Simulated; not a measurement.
**Liquid aqueous KCl at 298 K (187 atoms): cost and accuracy of settings**

Aim: see how far forces, energy, pressure and gap of liquid aqueous KCl at 298 K (187 atoms) move when the settings change, and what each change costs. A setting counts as converged where the r.m.s. difference of forces stays under 1 % of the r.m.s. force.

Calculated with an electronic-structure code; Kohn-Sham DFT, PBE, PAW (set soft_2), plane waves.

### 1. Starting point

The cell holds 187 atoms: 59 O, 118 H, 5 K and 5 Cl. Cell: a = 12.675 Å, b = 12.675 Å, c = 12.675 Å, α = 90.0°, β = 90.0°, γ = 90.0°. 59 H2O, 5 K+, 5 Cl- placed at random, at 1.17 g/cm³; overlaps pushed apart, then 10 ps at 398 K with Joung-Cheatham ions (J. Phys. Chem. B 112, 9020 (2008)); SPC/E water (Berendsen, Grigera and Straatsma, J. Phys. Chem. 91, 6269 (1987)). Snapshot after 20 ps at 298 K and fixed volume. The starting density is a measured one.

Limits known from the start: The network of contacts between molecules at the start is that of the classical potential that made the cell, and needn't be the one that DFT or experiment would give. The functional has no dispersion term, which matters for the binding between molecules or layers. Only the Γ point is sampled, in a cell whose shortest periodic width is 13 Å.

### 2. Plane-wave single point

This run is the reference for what follows, at a cutoff of 420 eV.

The input, input.yaml:

```yaml
crystal:
  lattice:
    - [12.67501, 0.0, 0.0]
    - [0.0, 12.67501, 0.0]
    - [0.0, 0.0, 12.67501]
  atoms:
    - { symbol: O, position: [0.31274, 0.34962, 0.3831] }
    - { symbol: H, position: [0.30259, 0.42008, 0.41711] }
    - { symbol: H, position: [0.38793, 0.32714, 0.39112] }
    - { symbol: O, position: [0.08467, 0.50114, 0.18114] }
    - { symbol: H, position: [0.09239, 0.57849, 0.16767] }
    - { symbol: H, position: [0.01038, 0.47914, 0.16626] }
    - { symbol: O, position: [0.36447, 0.87077, 0.1202] }
    - { symbol: H, position: [0.35818, 0.94712, 0.10136] }
    - { symbol: H, position: [0.29242, 0.83952, 0.12777] }
    - { symbol: O, position: [0.3538, 0.19119, 0.87705] }
    - { symbol: H, position: [0.42746, 0.21129, 0.85716] }
    - { symbol: H, position: [0.30668, 0.25413, 0.87048] }
    - { symbol: O, position: [0.86776, 0.39827, 0.10883] }
    - { symbol: H, position: [0.85679, 0.40357, 0.18678] }
    - { symbol: H, position: [0.88025, 0.32291, 0.0891] }
    - { symbol: O, position: [0.16827, 0.11731, 0.77192] }
    - { symbol: H, position: [0.11008, 0.11455, 0.82513] }
    - { symbol: H, position: [0.23685, 0.13054, 0.80861] }
    - { symbol: O, position: [0.22434, 0.37137, 0.8422] }
    - { symbol: H, position: [0.23572, 0.40298, 0.91359] }
    - { symbol: H, position: [0.14783, 0.3757, 0.82342] }
    - { symbol: O, position: [0.38145, 0.89191, 0.88332] }
    - { symbol: H, position: [0.37425, 0.95086, 0.93525] }
    - { symbol: H, position: [0.31014, 0.87203, 0.85605] }
    - { symbol: O, position: [0.54337, 0.38136, 0.66965] }
    - { symbol: H, position: [0.58328, 0.39493, 0.60296] }
    - { symbol: H, position: [0.56836, 0.31388, 0.70198] }
    - { symbol: O, position: [0.07243, 0.91656, 0.50012] }
    - { symbol: H, position: [0.06368, 0.88577, 0.42801] }
    - { symbol: H, position: [0.11896, 0.86967, 0.54326] }
    - { symbol: O, position: [0.67466, 0.0751, 0.03616] }
    - { symbol: H, position: [0.67801, 0.99703, 0.0253] }
    [... 149 atom lines left out ...]
    - { symbol: K, position: [0.53734, 0.97184, 0.7627] }
    - { symbol: Cl, position: [0.31704, 0.55996, 0.50561] }
    - { symbol: Cl, position: [0.5986, 0.21075, 0.82114] }
    - { symbol: Cl, position: [0.17237, 0.73111, 0.17438] }
    - { symbol: Cl, position: [0.69869, 0.45956, 0.48166] }
    - { symbol: Cl, position: [0.68031, 0.85053, 0.96911] }
kpoints:
  mp_grid: { grid: [1, 1, 1] }
hamiltonian:
  xc: pbe
scf:
  occupations: { method: gaussian, width: 0.025 }
output:
  forces: true
  stress: true
  populations: true
  dos:
    method: { smearing: { sigma: 0.1 } }
    de: 0.1
    projected: { site_lists: { Cl: [Cl], H: [H], K: [K], O: [O] } }
  eigenvalues: true
  write_density: true
  write_potential: true
  volumetric_format: npy
```

Launch:

```
> dft run input.yaml --threads 16 --pin off --max-ram 31232MiB --backend cpu --events-out ev --progress --plain --runs-dir out
```

Numbers of over 12 decimals in the logs are rounded to 6 here.

The log of the run:

```text
Engine: dft, aarch64-unknown-linux-gnu
Pseudopotentials: kind: paw
Pseudopotential: O, paw, valence charge 6, recommended cutoff 420 eV (normal), O.paw
Pseudopotential: H, paw, valence charge 1, recommended cutoff 420 eV (normal), H.paw
Pseudopotential: K, paw, valence charge 9, recommended cutoff 420 eV (normal), K.paw
Pseudopotential: Cl, paw, valence charge 7, recommended cutoff 420 eV (normal), Cl.paw
[... 5 lines on functional and potentials left out ...]
Crystal: 187 atoms, lattice volume = 2036.315 Å³
Basis set: ecut = 420 eV, 39607 PW (Γ), exchange–correlation on 180×180×180 points (8 copies of the dense FFT grid, shifted against one another)
Bands: 463, of which v1, the nominal top of the filled ones, is band 276 counted from 1 (275 counted from 0)
Symmetry: 1 space group operations
Space group: P1 (ITA 1), of the structure as read, at distance tolerance 1.3e-4 Å
k-points: 1
[... 9 lines on functional and potentials left out ...]
Initial density: superposition of atomic densities (neutral atoms: chi_scale 0, normalization atom), corrected by the library's trained network
Initial wavefunctions: pseudopotential atomic-orbital guess
Functional: x = pbe(κ = 0.804, μ = 0.219515), c = pbe(β = 0.066725)
SCF iter   1: F=—  HF=-48478.972205 eV  |F-HF|=—  |Δ(HF+E_count)|=         —  Δρ=2.91e-3  dr2=2.25e-1  ethr=1.77e-3  ⟨swp⟩=6.0  Hψ=2158  notcnv=0  defer=103
preconditioner: auto → Resta (q_TF=auto, 2.195 Å⁻¹)  ε∞=2.3  [insulator: Δε(μ)=3.743 eV  Ē_g=17.131 eV  σ=0.025 eV  W_gap=1.00  n_scr=364 (ndim 8)  ℏωp=19.2 eV  f_vac=0.244  D(μ)=0.00/eV (n_scr^D=0)  ε∞_Penn≈2.3]
SCF iter   2: F=—  HF=-48478.866052 eV  |F-HF|=—  |Δ(HF+E_count)|=   1.06e-1  Δρ=1.48e-3  dr2=5.13e-2  ethr=4.08e-5  ⟨swp⟩=2.0  Hψ=692  notcnv=0  defer=183
SCF iter   3: F=—  HF=-48478.831181 eV  |F-HF|=—  |Δ(HF+E_count)|=   3.49e-2  Δρ=6.30e-4  dr2=1.38e-2  ethr=9.29e-6  ⟨swp⟩=2.0  Hψ=554  notcnv=0  defer=183
SCF iter   4: F=—  HF=-48478.826409 eV  |F-HF|=—  |Δ(HF+E_count)|=   4.77e-3  Δρ=1.98e-4  dr2=9.39e-4  ethr=2.50e-6  ⟨swp⟩=2.0  Hψ=548  notcnv=0  defer=183
SCF iter   5: F=—  HF=-48478.826397 eV  |F-HF|=—  |Δ(HF+E_count)|=   1.21e-5  Δρ=9.93e-5  dr2=1.70e-4  ethr=1.70e-7  ⟨swp⟩=2.0  Hψ=548  notcnv=0  defer=183
SCF iter   6: F=—  HF=-48478.826424 eV  |F-HF|=—  |Δ(HF+E_count)|=   2.65e-5  Δρ=3.60e-5  dr2=1.93e-5  ethr=3.08e-8  ⟨swp⟩=3.0  Hψ=549  notcnv=0  defer=183
SCF iter   7: F=—  HF=-48478.826887 eV  |F-HF|=—  |Δ(HF+E_count)|=   4.63e-4  Δρ=8.03e-6  dr2=1.22e-6  ethr=3.50e-9  ⟨swp⟩=2.0  Hψ=730  notcnv=0  defer=183
SCF iter   8: F=—  HF=-48478.826888 eV  |F-HF|=—  |Δ(HF+E_count)|=   1.13e-6  Δρ=4.09e-6  dr2=2.85e-7  ethr=2.21e-10  ⟨swp⟩=2.0  Hψ=551  notcnv=0  defer=183
SCF iter   9: F=-48478.826888 eV  HF=-48478.826888 eV  |F-HF|=1.24e-9  |Δ(HF+E_count)|=   1.32e-8  Δρ=1.16e-6  dr2=2.32e-8  ethr=1.81e-11  ⟨swp⟩=21.0  Hψ=4018  notcnv=0
SCF 1 converged in 9 iterations: F = -48478.826888 eV  dr2 = 2.32e-8
  greatest PAW one-centre occupation: 0.988 electrons in one spin orbital (limit 2), on the K atom at site 179 (counted from 0), in its partial waves of l = 0
WARN: The input density's exchange-correlation potential varies sharply where the density is thin. Do not read a vacuum level from v_tot or v_xc, or from such a field of the output density. On a cell that repeats whose density bears no net charge and no dipole along the vacuum's axis use v_es (v_loc + v_h of the components); [...]
SCF converged after 9 iterations
Free energy (F): -48478.826888 eV
Harris-Foulkes:  -48478.826888 eV  (|F-HF|=1.24e-9)
Internal energy: -48478.826888 eV  (E = F + TS)
E sigma→0 (E₀):  -48478.826888 eV
Fermi energy:    0.474363 eV
--- Per-component energies (eV) ---
  E_band       = -5122.228422
  E_kinetic    = 13997.473853
  E_local      = -41727.270524  (includes V_loc(G=0)·N_el)
  E_nonlocal   = 3240.390207
  E_hartree    = 15000.450095
  E_xc         = -6572.610773
  E_vxc        = -8286.044883  (∫ρ·V_xc dr)
  E_paw        = -16624.546105  (= ΣΔE_a)
  E_vpaw       = -2347.681719  (= ΣTr[D̂ρ^β])
  E_aug_tail   = 0.010759  (compensation charges beyond the density's cutoff)
  E_ewald      = -15792.724400
  E_smearing   = -0.000000  (= −TS)
  E_closure    = 0.000000  (closes the sum)
  Σ components = -48478.826888   (vs F -48478.826888, Δ=0.00e0)
--- Forces (eV/Å), atoms counted from 1 ---
  atom   1  O      0.11868565     0.39639631    -0.23870073
  atom   2  H      0.65444136    -0.59726177    -0.23722333
  atom   3  H     -0.40194882     0.45783058     0.50464125
  atom   4  O     -0.92422086     0.10744545     0.35432365
  atom   5  H     -0.03694443    -0.42119278    -0.04214807
  atom   6  H      0.62604579     0.24687642    -0.36122500
  atom   7  O     -0.52388049     0.08063996     0.30528343
  atom   8  H     -0.20454652    -0.84736903    -0.00364457
  atom   9  H      0.68564331     0.57088123    -0.03420827
  atom  10  O      0.19985717    -0.16790423    -0.01747113
  atom  11  H     -0.99885542    -0.16215210     0.13763525
  atom  12  H      0.48782867    -0.12747271    -0.04562110
  atom  13  O      0.23039086     0.42222533    -0.19438265
  atom  14  H     -0.06830978    -0.84488006    -0.65502973
[...]
atom 186  Cl     0.24682718     0.13333167     0.23488734
  atom 187  Cl     0.45738973    -0.05527529    -0.24806362
  max |Σ_I F_I| component: 1.88e-5 eV/Å
--- Stress (GPa, compression-positive) ---
       -1.200951       0.417237      -0.397350
        0.417236      -1.349119       0.083430
       -0.397350       0.083430      -1.148805
  P = ⅓ Tr σ = -1.2330 GPa (-12.330 kbar)
--- Band table (eV) ---
  k-point 0: bands = ["-29.0833", "-28.7405", "-28.3774", "-27.9408", [... 447 levels ...], "10.8294", "10.8639", "10.8780", "10.9012", "10.9205", "10.9991", "11.0056", "11.0319", "11.0751", "11.0984", "11.1093", "11.1574"]
--- Löwdin populations: 187 sites ---
  site symbol       q [e]
     0      O      6.6691
     1      H      0.6485
     2      H      0.6179
[...]
186     Cl      7.5310
  spilling = 0.009877 (of n_electrons = 552.000000)
```

The job ended after 10 s (16 threads of Arm Neoverse V2, shared host; peak memory 3 GiB).

Reading the cycles: dr2 is the Hartree energy of the density residual (eV), the measure of convergence; HF is the Harris–Foulkes estimate of the energy, which meets the free energy F at convergence.

The program notes that the exchange-correlation potential is rough where the density is thin.

Read from the output:

```yaml
free_energy: -48478.8269 eV
free_energy_per_atom: -259.2451 eV/atom
scf_cycles: 9
pressure: -1.233 GPa
r_m_s_force_component: 0.5489 eV/Å
longest_force: 1.785 eV/Å
fermi_energy: 0.4744 eV
spacing_of_highest_filled_and_lowest_empty_level: 3.716 eV
spilling_of_the_projection: 0.009877
```

The r.m.s. force component of 0.55 eV/Å and the pressure of -1.2 GPa set the scale for the differences below.

### 3. Cutoff 500 eV

A higher cutoff tests whether the basis of the reference is converged. It goes from 420 to 500 eV.

input.yaml, the sections that differ from step 2:

```yaml
output:
  forces: true
  stress: true
  populations: true
  dos:
    method: { smearing: { sigma: 0.08 } }
    de: 0.1
    projected: { site_lists: { Cl: [Cl], H: [H], K: [K], O: [O] } }
  eigenvalues: true
basis:
  ecutwfc: "500 eV"
# crystal, kpoints, hamiltonian, scf: as in step 2
```

The log of the run:

```text
[...]
Crystal: 187 atoms, lattice volume = 2036.315 Å³
Basis set: ecut = 500 eV, 51867 PW (Γ), exchange–correlation on 192×192×192 points (8 copies of the dense FFT grid, shifted against one another)
Bands: 463, of which v1, the nominal top of the filled ones, is band 276 counted from 1 (275 counted from 0)
Symmetry: 1 space group operations
[...]
k-points: 1
[...]
SCF iter   1: F=—  HF=-48479.684370 eV  |F-HF|=—  |Δ(HF+E_count)|=         —  Δρ=3.08e-3  dr2=2.29e-1  ethr=1.77e-3  ⟨swp⟩=6.0  Hψ=2158  notcnv=0  defer=106
[...]
SCF iter   8: F=—  HF=-48479.549169 eV  |F-HF|=—  |Δ(HF+E_count)|=   1.07e-6  Δρ=4.44e-6  dr2=3.29e-7  ethr=2.33e-10  ⟨swp⟩=2.0  Hψ=551  notcnv=0  defer=183
SCF iter   9: F=-48479.549169 eV  HF=-48479.549169 eV  |F-HF|=5.98e-9  |Δ(HF+E_count)|=   5.14e-9  Δρ=1.07e-6  dr2=2.00e-8  ethr=1.81e-11  ⟨swp⟩=17.0  Hψ=3033  notcnv=0
SCF 1 converged in 9 iterations: F = -48479.549169 eV  dr2 = 2.00e-8
[...]
SCF converged after 9 iterations
Free energy (F): -48479.549169 eV
[...]
Internal energy: -48479.549169 eV  (E = F + TS)
E sigma→0 (E₀):  -48479.549169 eV
Fermi energy:    0.474511 eV
[...]
Σ components = -48479.549169   (vs F -48479.549169, Δ=0.00e0)
--- Forces (eV/Å), atoms counted from 1 ---
  atom   1  O      0.12408728     0.40180499    -0.23322030
  atom   2  H      0.65642519    -0.60597256    -0.24191951
  atom   3  H     -0.41195026     0.46119922     0.50408334
  atom   4  O     -0.93148666     0.11242065     0.34862815
[...]
atom 187  Cl     0.45700781    -0.05514122    -0.24776158
  max |Σ_I F_I| component: 2.63e-5 eV/Å
--- Stress (GPa, compression-positive) ---
       -1.233001       0.416906      -0.398767
        0.416906      -1.381396       0.083493
       -0.398767       0.083493      -1.180165
  P = ⅓ Tr σ = -1.2649 GPa (-12.649 kbar)
--- Band table (eV) ---
[...]
--- Löwdin populations: 187 sites ---
  site symbol       q [e]
     0      O      6.6682
     1      H      0.6487
     2      H      0.6182
[...]
186     Cl      7.5310
  spilling = 0.009911 (of n_electrons = 552.000000)
```

Elapsed: 12 s, on 16 threads; peak memory 3.7 GiB.

Forces differ from the reference by 5.9 meV/Å r.m.s., 1.1 % of their size, over a tolerance of 1 %; the energy by -3.9 meV/atom and the pressure by -0.032 GPa. This is the tighter run, so the reference isn't converged in this setting (nor is this run shown to be).

### 4. JTH PAW set (1380 eV)

The potentials are swapped, which tests an error that a higher cutoff doesn't remove. Both sets freeze the same number of core electrons. Besides, the cutoff goes from 420 to 1380 eV.

This step: Kohn-Sham DFT, PBE, PAW (jth set), plane waves.

Changes to input.yaml since step 3:

```diff
@@ -11,2 +11,3 @@
   xc: pbe
+  pseudopotentials: { kind: paw, source: jth }
 scf:
@@ -22,3 +23 @@
   eigenvalues: true
-basis:
-  ecutwfc: "500 eV"
```

The log of the run:

```text
Warning: <dir> the checks of this O dataset prove no rule for summing its radial tables, as where they were carried onto another mesh than they were made on, and Gregory's rule is taken, under which a leading mesh point left out moves its sums only by what lay on the interval it spanned. [...]
Warning: <dir> the checks of this H dataset prove no rule for summing its radial tables, as where they were carried onto another mesh than they were made on, and Gregory's rule is taken, under which a leading mesh point left out moves its sums only by what lay on the interval it spanned. [...]
Warning: <dir> the checks of this K dataset prove no rule for summing its radial tables, as where they were carried onto another mesh than they were made on, and Gregory's rule is taken, under which a leading mesh point left out moves its sums only by what lay on the interval it spanned. [...]
Warning: <dir> the checks of this Cl dataset prove no rule for summing its radial tables, as where they were carried onto another mesh than they were made on, and Gregory's rule is taken, under which a leading mesh point left out moves its sums only by what lay on the interval it spanned. [...]
[...]
Crystal: 187 atoms, lattice volume = 2036.315 Å³
Basis set: ecut = 1380 eV, 236937 PW (Γ), exchange–correlation on 320×320×320 points (8 copies of the dense FFT grid, shifted against one another)
Bands: 463, of which v1, the nominal top of the filled ones, is band 276 counted from 1 (275 counted from 0)
Symmetry: 1 space group operations
[...]
k-points: 1
[...]
SCF iter   1: F=—  HF=-48541.610412 eV  |F-HF|=—  |Δ(HF+E_count)|=         —  Δρ=1.03e-1  dr2=2.11e2  ethr=3.10e-3  ⟨swp⟩=9.0  Hψ=3779  notcnv=0  defer=134
[...]
SCF iter  11: F=—  HF=-48476.166827 eV  |F-HF|=—  |Δ(HF+E_count)|=   8.37e-7  Δρ=5.65e-6  dr2=5.14e-7  ethr=2.02e-10  ⟨swp⟩=3.0  Hψ=603  notcnv=0  defer=183
SCF iter  12: F=-48476.166827 eV  HF=-48476.166827 eV  |F-HF|=1.48e-9  |Δ(HF+E_count)|=   1.52e-8  Δρ=1.11e-6  dr2=1.93e-8  ethr=1.81e-11  ⟨swp⟩=22.0  Hψ=5104  notcnv=0
SCF 1 converged in 12 iterations: F = -48476.166827 eV  dr2 = 1.93e-8
[...]
SCF converged after 12 iterations
Free energy (F): -48476.166827 eV
[...]
Internal energy: -48476.166827 eV  (E = F + TS)
E sigma→0 (E₀):  -48476.166827 eV
Fermi energy:    0.475840 eV
[...]
Σ components = -48476.166827   (vs F -48476.166827, Δ=0.00e0)
--- Forces (eV/Å), atoms counted from 1 ---
  atom   1  O      0.09613730     0.38913601    -0.24395560
  atom   2  H      0.62825552    -0.55677795    -0.22360004
  atom   3  H     -0.35791653     0.42402247     0.49615434
  atom   4  O     -0.90980625     0.09499243     0.35599956
[...]
atom 187  Cl     0.46185825    -0.05349936    -0.24467251
  max |Σ_I F_I| component: 1.93e-5 eV/Å
--- Stress (GPa, compression-positive) ---
       -1.068544       0.415992      -0.389713
        0.415992      -1.204342       0.082565
       -0.389713       0.082565      -1.008495
  P = ⅓ Tr σ = -1.0938 GPa (-10.938 kbar)
--- Band table (eV) ---
[...]
--- Löwdin populations: 187 sites ---
  site symbol       q [e]
     0      O      6.6552
     1      H      0.6486
     2      H      0.6167
[...]
186     Cl      7.4582
  spilling = 0.009377 (of n_electrons = 552.000000)
```

It took 66 s on 16 threads; peak memory 17 GiB.

Notices of the run: radial quadrature taken.

Keys that differ from the reference: hamiltonian.pseudopotentials.kind = "paw" and hamiltonian.pseudopotentials.source = "jth".

Forces differ from the reference by 26 meV/Å r.m.s., 4.7 % of their size; the pressure by +0.14 GPa and the gap by -0.0064 eV. It took 66 s and 12 cycles; the reference's time can't be set against it, since the two runs asked for unlike analyses.

### 5. Functional revPBE

This functional strengthens the gradient correction of exchange, which tends to weaken binding against PBE.

This step: Kohn-Sham DFT, revPBE, PAW (set soft_2), plane waves.

Changes to input.yaml since step 4:

```diff
@@ -10,4 +10,3 @@
 hamiltonian:
-  xc: pbe
-  pseudopotentials: { kind: paw, source: jth }
+  xc: revpbe
 scf:
@@ -19,3 +18,3 @@
   dos:
-    method: { smearing: { sigma: 0.08 } }
+    method: { smearing: { sigma: 0.15 } }
     de: 0.1
```

The log of the run:

```text
[...]
Crystal: 187 atoms, lattice volume = 2036.315 Å³
Basis set: ecut = 420 eV, 39607 PW (Γ), exchange–correlation on 180×180×180 points (8 copies of the dense FFT grid, shifted against one another)
Bands: 463, of which v1, the nominal top of the filled ones, is band 276 counted from 1 (275 counted from 0)
Symmetry: 1 space group operations
[...]
k-points: 1
[...]
SCF iter   1: F=—  HF=-48593.706543 eV  |F-HF|=—  |Δ(HF+E_count)|=         —  Δρ=4.23e-3  dr2=3.52e-1  ethr=1.77e-3  ⟨swp⟩=6.0  Hψ=2158  notcnv=0  defer=107
[...]
SCF iter   8: F=—  HF=-48593.520554 eV  |F-HF|=—  |Δ(HF+E_count)|=   1.70e-6  Δρ=4.60e-6  dr2=3.39e-7  ethr=2.51e-10  ⟨swp⟩=2.0  Hψ=551  notcnv=0  defer=183
SCF iter   9: F=-48593.520554 eV  HF=-48593.520554 eV  |F-HF|=2.06e-8  |Δ(HF+E_count)|=   5.31e-8  Δρ=1.21e-6  dr2=2.41e-8  ethr=1.81e-11  ⟨swp⟩=15.0  Hψ=3044  notcnv=0
SCF 1 converged in 9 iterations: F = -48593.520554 eV  dr2 = 2.41e-8
[...]
SCF converged after 9 iterations
Free energy (F): -48593.520554 eV
[...]
Internal energy: -48593.520554 eV  (E = F + TS)
E sigma→0 (E₀):  -48593.520554 eV
Fermi energy:    0.714042 eV
[...]
Σ components = -48593.520554   (vs F -48593.520554, Δ=0.00e0)
--- Forces (eV/Å), atoms counted from 1 ---
  atom   1  O      0.18086536     0.42390360    -0.21704186
  atom   2  H      0.68403482    -0.66083825    -0.26383422
  atom   3  H     -0.50213307     0.50763365     0.50702898
  atom   4  O     -1.00006586     0.14228215     0.31212208
[...]
atom 187  Cl     0.43693592    -0.04664984    -0.25498331
  max |Σ_I F_I| component: 3.31e-5 eV/Å
--- Stress (GPa, compression-positive) ---
       -0.223612       0.425168      -0.422992
        0.425168      -0.373436       0.085577
       -0.422992       0.085577      -0.163966
  P = ⅓ Tr σ = -0.2537 GPa (-2.537 kbar)
--- Band table (eV) ---
[...]
--- Löwdin populations: 187 sites ---
  site symbol       q [e]
     0      O      6.6693
     1      H      0.6481
     2      H      0.6170
[...]
186     Cl      7.5420
  spilling = 0.009987 (of n_electrons = 552.000000)
```

Elapsed: 9.9 s, on 16 threads; peak memory 3 GiB; 2.4 min of CPU time.

Forces differ from the reference by 52 meV/Å r.m.s., 9.5 % of their size; the pressure by +0.98 GPa and the gap by +0.23 eV.

(Part 1 of 3 ends here.)

[Logs are printed without paths, hosts, clocks, repeated set-up lines and the standing remarks that a program may print on its own settings, such as how far it seeks lower states.]

[Hosts, paths, dates, database ids (printed as entryN), source tags and the programs' standing remarks are cut or masked in the printed files.]
